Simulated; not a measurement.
## The substitutional impurity Se_B in GaBO3 (R-3c) at charge 0

How does the lattice of GaBO3 (R-3c) respond to Se_B at charge 0, and which states lie at the filling edge? The model is a cell of 80 host atoms with 1 B taken out and 1 Se put in.

Main program and level: unnamed code; plane-wave PAW DFT, PBEsol; relaxation and single points of a defect supercell.

## 1. The starting structure

The cell holds 80 atoms: 16 Ga, 15 B, 48 O and 1 Se. Its edges and angles: a = 10.832 Å, b = 10.832 Å, c = 10.832 Å, α = 50.1°, β = 50.1°, γ = 50.1°. It derives from GaBO3 (space group R-3c). Nearest the centre at fractional (0.625, 0.625, 0.125): Se63 at 0.00 Å, O46 at 1.38 Å, O25 at 1.38 Å, O77 at 1.38 Å, O70 at 2.86 Å, O68 at 2.86 Å, O69 at 2.86 Å, O49 at 2.86 Å.

Structure file:

```xyz
80
Lattice="4.5849 2.6471 9.4498 -4.5849 2.6471 9.4498 0.0000 -5.2942 9.4498" Properties=species:S:1:pos:R:3 pbc="T T T"
Ga    0.0000    0.0000    7.0874
Ga    0.0000    0.0000    0.0000
B     0.0000    0.0000    3.5437
B     0.0000    0.0000   10.6311
O     0.9120    1.3235    8.2686
O    -1.6022    0.1281    8.2686
O     0.6902   -1.4516    8.2686
O     1.6022   -0.1281    5.9062
O    -0.6902    1.4516    5.9062
O    -0.9120   -1.3235    5.9062
Ga    0.0000   -2.6471   11.8123
Ga    0.0000   -2.6471    4.7249
B     0.0000   -2.6471    8.2686
B     0.0000   -2.6471   15.3560
O     0.9120   -1.3235   12.9935
O    -1.6022   -2.5190   12.9935
O     0.6902   -4.0987   12.9935
O     1.6022   -2.7752   10.6311
O    -0.6902   -1.1955   10.6311
O    -0.9120   -3.9706   10.6311
Ga   -2.2925    1.3235   11.8123
Ga   -2.2925    1.3235    4.7249
B    -2.2925    1.3235    8.2686
B    -2.2925    1.3235   15.3560
O    -1.3804    2.6471   12.9935
O    -3.8947    1.4516   12.9935
O    -1.6022   -0.1281   12.9935
O    -0.6902    1.1955   10.6311
O    -2.9827    2.7752   10.6311
O    -3.2045    0.0000   10.6311
Ga   -2.2925   -1.3235   16.5372
Ga   -2.2925   -1.3235    9.4498
B    -2.2925   -1.3235   12.9935
B    -2.2925   -1.3235   20.0809
O    -1.3804    0.0000   17.7185
O    -3.8947   -1.1955   17.7185
O    -1.6022   -2.7752   17.7185
O    -0.6902   -1.4516   15.3560
O    -2.9827    0.1281   15.3560
O    -3.2045   -2.6471   15.3560
Ga    2.2925    1.3235   11.8123
Ga    2.2925    1.3235    4.7249
B     2.2925    1.3235    8.2686
B     2.2925    1.3235   15.3560
O     3.2045    2.6471   12.9935
O     0.6902    1.4516   12.9935
O     2.9827   -0.1281   12.9935
O     3.8947    1.1955   10.6311
O     1.6022    2.7752   10.6311
O     1.3804    0.0000   10.6311
Ga    2.2925   -1.3235   16.5372
Ga    2.2925   -1.3235    9.4498
B     2.2925   -1.3235   12.9935
B     2.2925   -1.3235   20.0809
O     3.2045    0.0000   17.7185
O     0.6902   -1.1955   17.7185
O     2.9827   -2.7752   17.7185
O     3.8947   -1.4516   15.3560
O     1.6022    0.1281   15.3560
O     1.3804   -2.6471   15.3560
Ga    0.0000    2.6471   16.5372
Ga    0.0000    2.6471    9.4498
Se    0.0000    2.6471   12.9935
B     0.0000    2.6471   20.0809
O     0.9120    3.9706   17.7185
O    -1.6022    2.7752   17.7185
O     0.6902    1.1955   17.7185
O     1.6022    2.5190   15.3560
O    -0.6902    4.0987   15.3560
O    -0.9120    1.3235   15.3560
Ga    0.0000    0.0000   21.2622
Ga    0.0000    0.0000   14.1748
B     0.0000    0.0000   17.7185
B     0.0000    0.0000   24.8058
O     0.9120    1.3235   22.4434
O    -1.6022    0.1281   22.4434
O     0.6902   -1.4516   22.4434
O     1.6022   -0.1281   20.0809
O    -0.6902    1.4516   20.0809
O    -0.9120   -1.3235   20.0809
```

Screening for the image-charge correction: ε∞ = (3.90, 3.90, 3.48), ε0 = (10.39, 10.39, 11.08), from a response run on this crystal (DFPT, PBEsol) at that run's own cell.

The cell's shortest repeat is 9.2 Å.

The run is spin-polarised, with the moment locked to 1 μB.

## 2. Relaxation, PBEsol

Each atom starts 0.05 Å or so off its site in a random direction: a symmetric start keeps its symmetry, and would miss off-centre moves and Jahn–Teller distortions. Forces are taken at one point at (¼, ¼, ¼). The electron count is odd, so at least one spin is unpaired; this run locks the moment at 1 μB.

Contents of q0_M1.relax/input.yaml:

```yaml
crystal:
  lattice:
    - [2.29245231, 1.32354796, 4.72492267]
    - [-2.29245231, 1.32354796, 4.72492267]
    - [0.0, -2.64709591, 4.72492267]
  atoms:
    - { symbol: Ga, position: [0.5, 0.5, 0.5] }
    - { symbol: Ga, position: [0.0, 0.0, 0.0] }
    - { symbol: B, position: [0.25, 0.25, 0.25] }
    - { symbol: B, position: [0.75, 0.75, 0.75] }
    - { symbol: O, position: [0.94892307, 0.55107693, 0.25] }
    - { symbol: O, position: [0.25, 0.94892307, 0.55107693] }
    - { symbol: O, position: [0.55107693, 0.25, 0.94892307] }
    - { symbol: O, position: [0.75, 0.05107693, 0.44892307] }
    - { symbol: O, position: [0.44892307, 0.75, 0.05107693] }
    - { symbol: O, position: [0.05107693, 0.44892307, 0.75] }
  supercell: [2, 2, 2]
  defects: [{ substitution: { at: 62, symbol: Se } }]
basis:
  ecutwfc: 420
  xc_grid: 2
hamiltonian:
  xc: pbesol
kpoints:
  mp_grid: { grid: [1, 1, 1], shift: [0.25, 0.25, 0.25] }
magnetization:
  spin_polarized: true
  initial_magnetization: 1
  spin_locking: { lock_magnetization: hard }
scf:
  occupations: { method: fixed }
  max_iter: 100
output:
  forces: true
  charged_corrections: { epsilon: [3.9, 3.9, 3.48], static_epsilon: [10.39, 10.39, 11.08] }
relax:
  f_tol: 0.02
  max_steps: 80
  random_displacement: { amplitude: 0.05, seed: 760 }
checkpoint:
  write: "../q0_M1.relax.run"
  compress: false
  write_wavefunctions: true
  write_every: 100000
```

On the command line:

```console
dft run input.yaml --threads 4 --pin off --max-ram 7536MiB --backend cpu --events-out ev --progress --plain --runs-dir out
```

Numbers of over 12 decimals in the logs are rounded to 6 here.

What it wrote:

```text
[... repeated set-up lines and file paths are left out, and long positions are rounded to six places ...]
Engine: dft, aarch64-unknown-linux-gnu
Pseudopotentials: kind: paw
Pseudopotential: Ga, paw, valence charge 13, recommended cutoff 420 eV (normal), Ga.paw
Pseudopotential: B, paw, valence charge 3, recommended cutoff 420 eV (normal), B.paw
Pseudopotential: O, paw, valence charge 6, recommended cutoff 420 eV (normal), O.paw
Pseudopotential: Se, paw, valence charge 16, recommended cutoff 420 eV (normal), Se.paw
Functional definition: PBEsol
  exchange = pbesol_x
  correlation = pbesol_c
Crystal: 80 atoms, lattice volume = 688.139 Å³
Basis set: ecut = 420 eV, 13447 PW (Γ), exchange–correlation on 150×150×150 points (8 copies of the dense FFT grid, shifted against one another)
Bands: 359, of which v1, the nominal top of the filled ones, is band 279 counted from 1 (278 counted from 0)
Symmetry: 1 space group operations
k-points: 1
Non-local potential: Ga, projectors of the file, l = 0: 2, l = 1: 2, l = 2: 3, l = 3: 1
Non-local potential: B, projectors of the file, l = 0: 2, l = 1: 2, l = 2: 1
Non-local potential: O, projectors of the file, l = 0: 2, l = 1: 2, l = 2: 1
Non-local potential: Se, projectors of the file, l = 0: 2, l = 1: 2, l = 2: 3, l = 3: 1
PAW form: soft (Blöchl's): semilocal exchange-correlation on the pseudo side does not see the compensation charge
PAW frozen core: Ga, regenerated for the run's functional, and the local potential with it (the file was generated under x = pbe(κ = 0.804, μ = 0.219515), c = pbe(β = 0.066725))
PAW frozen core: B, regenerated for the run's functional, and the local potential with it (the file was generated under x = pbe(κ = 0.804, μ = 0.219515), c = pbe(β = 0.066725))
PAW frozen core: O, regenerated for the run's functional, and the local potential with it (the file was generated under x = pbe(κ = 0.804, μ = 0.219515), c = pbe(β = 0.066725))
PAW frozen core: Se, regenerated for the run's functional, and the local potential with it (the file was generated under x = pbe(κ = 0.804, μ = 0.219515), c = pbe(β = 0.066725))
PAW one-centre angular grid: Ga, 590 points (default); XC on 64 Gauss nodes
PAW one-centre angular grid: B, 110 points (default); XC on 64 Gauss nodes
PAW one-centre angular grid: O, 110 points (default); XC on 64 Gauss nodes
PAW one-centre angular grid: Se, 590 points (default); XC on 64 Gauss nodes
Initial density: superposition of atomic densities (chi_scale 0.1, normalization cell, long waves kept (reshape's long-wave potential 0.19 eV rms))
Starting moments: Σ|m| = 1 μB on 80 of 80 sites
Initial wavefunctions: pseudopotential atomic-orbital guess
Functional: x = pbesol(κ = 0.804, μ = 0.123457), c = pbesol(β = 0.046)
SCF iter   1: F=—  HF=-94583.600532 eV  |F-HF|=—  |Δ(HF+E_count)|=         —  Δρ=6.63e-2 (↑6.36e-2 ↓6.63e-2)  dr2=9.21e1  dr2_m=1.75e-2  M=1.000 μB ∫|m|=1.070 μB  β_m=0.30  ethr=3.10e-3  ⟨swp⟩=5.0  Hψ=2286  notcnv=0  defer=152
preconditioner: auto → Resta (q_TF=auto, 2.634 Å⁻¹)  ε∞=3.9  [insulator: Δε(μ)=0.639 eV  Ē_g=19.558 eV  n_scr=210 (ndim 8)  ℏωp=33.1 eV  f_vac=0.000  ε∞_Penn≈3.9]
spin=Collinear: Resta preconditioning applied to the charge; magnetization (m = ρ↑ − ρ↓) channel mixes plain (no charge-response kernel on spin).
SCF iter   2: F=—  HF=-94564.210459 eV  |F-HF|=—  |Δ(HF+E_count)|=    1.94e1  Δρ=4.20e-2 (↑3.99e-2 ↓4.20e-2)  dr2=3.20e1  dr2_m=2.98e-2  M=1.000 μB ∫|m|=1.066 μB  β_m=0.50  ethr=3.10e-3  ⟨swp⟩=3.0  Hψ=1306  notcnv=0  defer=155
SCF iter   3: F=—  HF=-94554.382452 eV  |F-HF|=—  |Δ(HF+E_count)|=    9.83e0  Δρ=1.36e-2 (↑1.35e-2 ↓1.36e-2)  dr2=4.01e0  dr2_m=4.76e-2  M=1.000 μB ∫|m|=1.078 μB  β_m=0.64  ethr=3.10e-3  ⟨swp⟩=3.5  Hψ=1603  notcnv=0  defer=156
SCF iter   4: F=—  HF=-94553.698764 eV  |F-HF|=—  |Δ(HF+E_count)|=   6.84e-1  Δρ=7.25e-3 (↑5.54e-3 ↓7.25e-3)  dr2=1.60e0  dr2_m=2.83e-2  M=1.000 μB ∫|m|=1.101 μB  β_m=0.63  ethr=7.20e-4  ⟨swp⟩=3.0  Hψ=1316  notcnv=0  defer=156
SCF iter   5: F=—  HF=-94553.504326 eV  |F-HF|=—  |Δ(HF+E_count)|=   1.94e-1  Δρ=2.76e-3 (↑1.84e-3 ↓2.76e-3)  dr2=1.12e-1  dr2_m=9.99e-3  M=1.000 μB ∫|m|=1.122 μB  β_m=0.70  ethr=2.88e-4  ⟨swp⟩=3.0  Hψ=1312  notcnv=0  defer=157
SCF iter   6: F=—  HF=-94553.528284 eV  |F-HF|=—  |Δ(HF+E_count)|=   2.40e-2  Δρ=1.15e-3 (↑1.14e-3 ↓1.15e-3)  dr2=2.82e-2  dr2_m=2.52e-3  M=1.000 μB ∫|m|=1.128 μB  β_m=0.78  ethr=2.00e-5  ⟨swp⟩=3.5  Hψ=1134  notcnv=0  defer=157
SCF iter   7: F=—  HF=-94553.533945 eV  |F-HF|=—  |Δ(HF+E_count)|=   5.66e-3  Δρ=4.09e-4 (↑3.58e-4 ↓4.09e-4)  dr2=3.20e-3  dr2_m=2.05e-4  M=1.000 μB ∫|m|=1.125 μB  β_m=0.72  ethr=5.06e-6  ⟨swp⟩=3.0  Hψ=1132  notcnv=0  defer=157
SCF iter   8: F=—  HF=-94553.534934 eV  |F-HF|=—  |Δ(HF+E_count)|=   9.89e-4  Δρ=1.94e-4 (↑1.25e-4 ↓1.94e-4)  dr2=7.16e-4  dr2_m=5.46e-5  M=1.000 μB ∫|m|=1.122 μB  β_m=0.74  ethr=5.74e-7  ⟨swp⟩=2.0  Hψ=1279  notcnv=0  defer=157
SCF iter   9: F=—  HF=-94553.534952 eV  |F-HF|=—  |Δ(HF+E_count)|=   1.81e-5  Δρ=7.15e-5 (↑5.89e-5 ↓7.15e-5)  dr2=8.39e-5  dr2_m=1.07e-5  M=1.000 μB ∫|m|=1.120 μB  β_m=0.78  ethr=1.29e-7  ⟨swp⟩=2.5  Hψ=1108  notcnv=0  defer=157
SCF iter  10: F=—  HF=-94553.534966 eV  |F-HF|=—  |Δ(HF+E_count)|=   1.39e-5  Δρ=2.64e-5 (↑2.32e-5 ↓2.64e-5)  dr2=5.75e-6  dr2_m=2.09e-6  M=1.000 μB ∫|m|=1.118 μB  β_m=0.76  ethr=1.80e-9  ⟨swp⟩=2.0  Hψ=2411  notcnv=0
SCF iter  11: F=—  HF=-94553.534968 eV  |F-HF|=—  |Δ(HF+E_count)|=   2.41e-6  Δρ=1.74e-5 (↑1.01e-5 ↓1.74e-5)  dr2=2.72e-6  dr2_m=7.04e-7  M=1.000 μB ∫|m|=1.117 μB  β_m=0.69  ethr=1.03e-9  ⟨swp⟩=4.0  Hψ=2397  notcnv=0
SCF iter  12: F=—  HF=-94553.534968 eV  |F-HF|=—  |Δ(HF+E_count)|=   4.43e-8  Δρ=8.45e-6 (↑4.62e-6 ↓8.45e-6)  dr2=3.15e-7  dr2_m=2.35e-7  M=1.000 μB ∫|m|=1.117 μB  β_m=0.85  ethr=4.88e-10  ⟨swp⟩=3.0  Hψ=1840  notcnv=0
SCF iter  13: F=-94553.534969 eV  HF=-94553.534969 eV  |F-HF|=6.76e-8  |Δ(HF+E_count)|=   3.89e-7  Δρ=2.82e-6 (↑2.82e-6 ↓2.36e-6)  dr2=8.60e-8  dr2_m=1.51e-8  M=1.000 μB ∫|m|=1.117 μB  ethr=5.66e-11  ⟨swp⟩=3.5  Hψ=1842  notcnv=0
SCF 1 converged in 13 iterations: F = -94553.534969 eV  dr2 = 8.60e-8
  greatest PAW one-centre occupation: 1.000 electrons in one spin orbital (limit 2), on the Se atom at site 62 (counted from 0), in its partial waves of l = 2
relax step   1: F+E_penalty+E_count = -94553.53496861 eV  Δ(F+E_penalty+E_count) = +0.000e0 eV  max|allowed force component| = 2.654e1 eV/Å  Δτ_max = 0.0000 Å  (13 SCF iters, dr2 threshold 1.00e-5 eV, accepted)
[... the SCF cycles and remarks between the steps are left out from here to the last step ...]
relax step   2: F+E_penalty+E_count = -94564.81802901 eV  Δ(F+E_penalty+E_count) = -1.128e1 eV  max|allowed force component| = 1.046e1 eV/Å  Δτ_max = 0.1720 Å  (7 SCF iters, dr2 threshold 1.00e-4 eV, accepted)
relax step   3: F+E_penalty+E_count = -94568.66354349 eV  Δ(F+E_penalty+E_count) = -3.846e0 eV  max|allowed force component| = 2.701e0 eV/Å  Δτ_max = 0.1970 Å  (7 SCF iters, dr2 threshold 1.00e-4 eV, accepted)
relax step   4: F+E_penalty+E_count = -94569.27745231 eV  Δ(F+E_penalty+E_count) = -6.139e-1 eV  max|allowed force component| = 7.017e-1 eV/Å  Δτ_max = 0.0972 Å  (6 SCF iters, dr2 threshold 1.00e-4 eV, accepted)
relax step   5: F+E_penalty+E_count = -94569.47185671 eV  Δ(F+E_penalty+E_count) = -1.944e-1 eV  max|allowed force component| = 1.574e0 eV/Å  Δτ_max = 0.2000 Å  (8 SCF iters, dr2 threshold 3.29e-5 eV, accepted)
relax step   6: F+E_penalty+E_count = -94569.67224542 eV  Δ(F+E_penalty+E_count) = -2.004e-1 eV  max|allowed force component| = 4.201e-1 eV/Å  Δτ_max = 0.0845 Å  (6 SCF iters, dr2 threshold 1.00e-4 eV, accepted)
relax step   7: F+E_penalty+E_count = -94569.55055895 eV  Δ(F+E_penalty+E_count) = +1.217e-1 eV  max|allowed force component| = 8.271e-1 eV/Å  Δτ_max = 0.2000 Å  (8 SCF iters, dr2 threshold 1.26e-5 eV, rejected (line search))
relax step   8: F+E_penalty+E_count = -94569.70792107 eV  Δ(F+E_penalty+E_count) = -3.568e-2 eV  max|allowed force component| = 2.250e-1 eV/Å  Δτ_max = 0.0755 Å  (10 SCF iters, accepted)
relax step   9: F+E_penalty+E_count = -94569.71403581 eV  Δ(F+E_penalty+E_count) = -6.115e-3 eV  max|allowed force component| = 3.216e-2 eV/Å  Δτ_max = 0.0215 Å  (6 SCF iters, dr2 threshold 3.61e-6 eV, accepted)
relax step  10: F+E_penalty+E_count = -94569.71446912 eV  Δ(F+E_penalty+E_count) = -4.333e-4 eV  max|allowed force component| = 2.478e-2 eV/Å  Δτ_max = 0.0040 Å  (6 SCF iters, accepted)
SCF iter   1: F=—  HF=-94569.713724 eV  |F-HF|=—  |Δ(HF+E_count)|=         —  Δρ=2.21e-4 (↑2.20e-4 ↓2.21e-4)  dr2=5.16e-4  dr2_m=9.72e-6  M=1.000 μB ∫|m|=1.077 μB  β_m=0.30  ethr=5.79e-7  ⟨swp⟩=4.0  Hψ=1459  notcnv=0  defer=157
SCF iter   2: F=—  HF=-94569.713627 eV  |F-HF|=—  |Δ(HF+E_count)|=   9.75e-5  Δρ=1.51e-4 (↑1.48e-4 ↓1.51e-4)  dr2=2.15e-4  dr2_m=4.82e-6  M=1.000 μB ∫|m|=1.077 μB  β_m=0.56  ethr=9.26e-8  ⟨swp⟩=2.0  Hψ=746  notcnv=0  defer=152
SCF iter   3: F=—  HF=-94569.713550 eV  |F-HF|=—  |Δ(HF+E_count)|=   7.70e-5  Δρ=3.46e-5 (↑3.46e-5 ↓3.11e-5)  dr2=2.10e-5  dr2_m=3.37e-7  M=1.000 μB ∫|m|=1.077 μB  β_m=0.53  ethr=3.87e-8  ⟨swp⟩=2.0  Hψ=1017  notcnv=0  defer=152
SCF iter   4: F=—  HF=-94569.714676 eV  |F-HF|=—  |Δ(HF+E_count)|=   1.13e-3  Δρ=8.65e-6 (↑8.24e-6 ↓8.65e-6)  dr2=1.25e-6  dr2_m=3.53e-8  M=1.000 μB ∫|m|=1.077 μB  β_m=0.76  ethr=3.77e-9  ⟨swp⟩=2.0  Hψ=1087  notcnv=0  defer=152
SCF iter   5: F=—  HF=-94569.714677 eV  |F-HF|=—  |Δ(HF+E_count)|=   1.05e-6  Δρ=4.34e-6 (↑4.29e-6 ↓4.34e-6)  dr2=4.07e-7  dr2_m=1.83e-9  M=1.000 μB ∫|m|=1.077 μB  β_m=0.66  ethr=2.24e-10  ⟨swp⟩=2.0  Hψ=1099  notcnv=0  defer=152
SCF iter   6: F=-94569.714677 eV  HF=-94569.714677 eV  |F-HF|=4.77e-9  |Δ(HF+E_count)|=   1.04e-7  Δρ=1.06e-6 (↑1.04e-6 ↓1.06e-6)  dr2=2.27e-8  dr2_m=9.97e-11  M=1.000 μB ∫|m|=1.077 μB  ethr=1.80e-11  ⟨swp⟩=2.0  Hψ=2370  notcnv=0
SCF 11 converged in 6 iterations: F = -94569.714677 eV  dr2 = 2.27e-8
relax step  11: F+E_penalty+E_count = -94569.71467651 eV  Δ(F+E_penalty+E_count) = -2.074e-4 eV  max|allowed force component| = 8.435e-3 eV/Å  Δτ_max = 0.0030 Å  (6 SCF iters, accepted)
NSCF: frozen V_eff on 1 k-points
the band table was solved once a step of the walk had ended and its energy, with any forces and stress, was formed, with the checks that follow a solve (2892 applications of the Hamiltonian). They found nothing against the state; [...]
SCF converged after 6 iterations
Stability checked in part: among states of this total moment the steps that led to this state did not find it unstable. No probe was made; neither looks for a lower state of another moment (fixed_total_moment; see scf.lower_state_search)
Magnetization: 1.0000 μB (279.0000 up, 278.0000 down)
Absolute magnetization: 1.0555 μB (∫|ρ↑−ρ↓|, with the PAW one-centre terms)
Spin contamination: 0.0012 ħ² per cell (⟨S²⟩ above its minimum at these occupations)
Per-site moments (μB) at R_I (Å): [(0.000662566, 0.811616), (5.7300568556304356e-5, 0.807923), (4.631538181347143e-5, 0.567869), [... 77 left out ...]
Free energy (F): -94569.714677 eV
Harris-Foulkes:  -94569.714677 eV  (|F-HF|=4.77e-9)
Internal energy: -94569.714677 eV  (E = F + TS)
E sigma→0 (E₀):  -94569.714677 eV
Fermi energy:    10.604045 (↑ 10.604045, ↓ 9.224633) eV
--- Per-component energies (eV) ---
  E_band       = -775.827499
  E_kinetic    = 11196.595871
  E_local      = -46145.183421  (includes V_loc(G=0)·N_el)
  E_nonlocal   = 8895.107413
  E_hartree    = 19898.150118
  E_xc         = -5140.850312
  E_vxc        = -6049.973460  (∫ρ·V_xc dr)
  E_paw        = -41721.906972  (= ΣΔE_a)
  E_vpaw       = -8468.793298  (= ΣTr[D̂ρ^β])
  E_aug_tail   = 0.118337  (compensation charges beyond the density's cutoff)
  E_ewald      = -41568.476289
  E_core_change = 16.730579  (= ΣΔE_core)
  E_smearing   = -0.000000  (= −TS)
  E_closure    = 0.000000  (closes the sum)
  Σ components = -94569.714677   (vs F -94569.714677, Δ=0.00e0)
--- Forces (eV/Å), atoms counted from 1 ---
  atom   1  Ga     0.00062741     0.00081077     0.00000377
  atom   2  Ga     0.00036312    -0.00077204    -0.00304957
  [... 22 atoms left out ...]
  atom  25  O      0.00174457     0.00297261     0.00120760
  [... 2 atoms left out ...]
  atom  28  O     -0.00052035     0.00010583    -0.00005004
  [... 17 atoms left out ...]
  atom  46  O      0.00295038     0.00003798    -0.00062529
  [... 2 atoms left out ...]
  atom  49  O      0.00167737    -0.00068365     0.00014654
  [... 13 atoms left out ...]
  atom  63  Se    -0.00314421    -0.00174234    -0.00598578
  [... 4 atoms left out ...]
  atom  68  O      0.00278388    -0.00110842     0.00226487
  atom  69  O      0.00017084     0.00025937    -0.00034478
  atom  70  O     -0.00217074    -0.00266811     0.00352147
  [... 6 atoms left out ...]
  atom  77  O     -0.00314298     0.00428841    -0.00843391
  [... 2 atoms left out ...]
  atom  80  O      0.00012107     0.00055935    -0.00134638
  max |Σ_I F_I| component: 5.05e-5 eV/Å
--- Band table (eV) ---
  k-point 0 ↑: bands = ["-39.3852", "-39.3852", "-39.1209", "-39.1208", [... 351 left out ...] "20.8151", "20.8844", "20.8922", "20.9997"]
  k-point 0 ↓: bands = ["-39.3609", "-39.3609", "-39.0131", "-39.0131", [... 351 left out ...] "20.8264", "20.8994", "20.9186", "21.0109"]
--- Relaxed structure (11 steps of the walk, 10 accepted, 0 SCFs on fresh bases) ---
  F+E_penalty+E_count = -94569.71467651 eV   max|allowed force component| = 8.435e-3 eV/Å
  atoms:
    - { symbol: Ga, position: [0.250038, 0.249401, 0.252893] }
    - { symbol: Ga, position: [0.000121, 0.000523, -0.003270] }
    [... 22 atoms left out ...]
    - { symbol: O, position: [0.429094, 0.822948, 0.116860] }
    [... 2 atoms left out ...]
    - { symbol: O, position: [0.375155, 0.526613, 0.224140] }
    [... 17 atoms left out ...]
    - { symbol: O, position: [0.617288, 0.429326, 0.322247] }
    [... 2 atoms left out ...]
    - { symbol: O, position: [0.724724, 0.375340, 0.025884] }
    [... 13 atoms left out ...]
    - { symbol: Se, position: [0.633649, 0.633755, 0.132985] }
    [... 4 atoms left out ...]
    - { symbol: O, position: [0.878193, 0.523862, 0.222860] }
    - { symbol: O, position: [0.723496, 0.878370, 0.023085] }
    - { symbol: O, position: [0.523759, 0.723563, 0.377579] }
    [... 6 atoms left out ...]
    - { symbol: O, position: [0.822924, 0.617559, 0.928508] }
    [... 2 atoms left out ...]
    - { symbol: O, position: [0.526533, 0.724843, 0.874574] }
```

It took 5.9 min on 4 threads of Arm Neoverse V1, shared host; peak memory 3.1 GiB; 23 min of CPU time.

Relaxation path:

```tsv
step	energy less that of the first step (eV)	largest force component (eV/Å)
1	0.0000	26.5362
2	-11.2831	10.4550
3	-15.1286	2.7014
4	-15.7425	0.7017
5	-15.9369	1.5739
6	-16.1373	0.4201
7	-16.0156	0.8271
8	-16.1730	0.2250
9	-16.1791	0.0322
10	-16.1795	0.0248
11	-16.1797	0.0084
```

Relaxation step 7 was tried and not accepted.

The atoms that moved most (Å, from the sites as typed, ahead of the random displacement, the mean shift of all atoms taken out):

```tsv
atom	dx	dy	dz	length
O77	0.252	0.345	-0.054	0.431
O25	-0.425	0.045	-0.055	0.431
O46	0.172	-0.391	-0.055	0.431
Se63	0.000	0.000	0.243	0.243
Ga72	0.035	-0.131	0.035	0.139
Ga22	0.095	0.095	0.035	0.139
Ga42	-0.130	0.035	0.034	0.139
O15	0.043	-0.102	0.026	0.113
```

The largest force component ends at 0.0084 eV/Å, within the tolerance of 0.02 eV/Å. The energy fell by 16.18 eV, counted from the randomly displaced start.

Neighbours of Se63 at the end:

```tsv
atom	distance (Å)
O46	1.830
O77	1.830
O25	1.830
O68	2.675
O70	2.675
O69	2.676
Ga42	2.943
Ga22	2.943
Ga72	2.944
```

[end of part 1 of 2]

[Logs are printed without paths, hosts, clocks, repeated set-up lines and the standing remarks that a program may print on its own settings, such as how far it seeks lower states.]

[Hosts, paths, dates, database ids (printed as entryN), source tags and the programs' standing remarks are cut or masked in the printed files.]

[A defect's name tells the site on which it was built; relaxed atoms can leave that site.]

[For some hosts the program warned that the k-mesh of the response run may be too coarse for force constants and the static dielectric constant; such warnings are not shown here.]
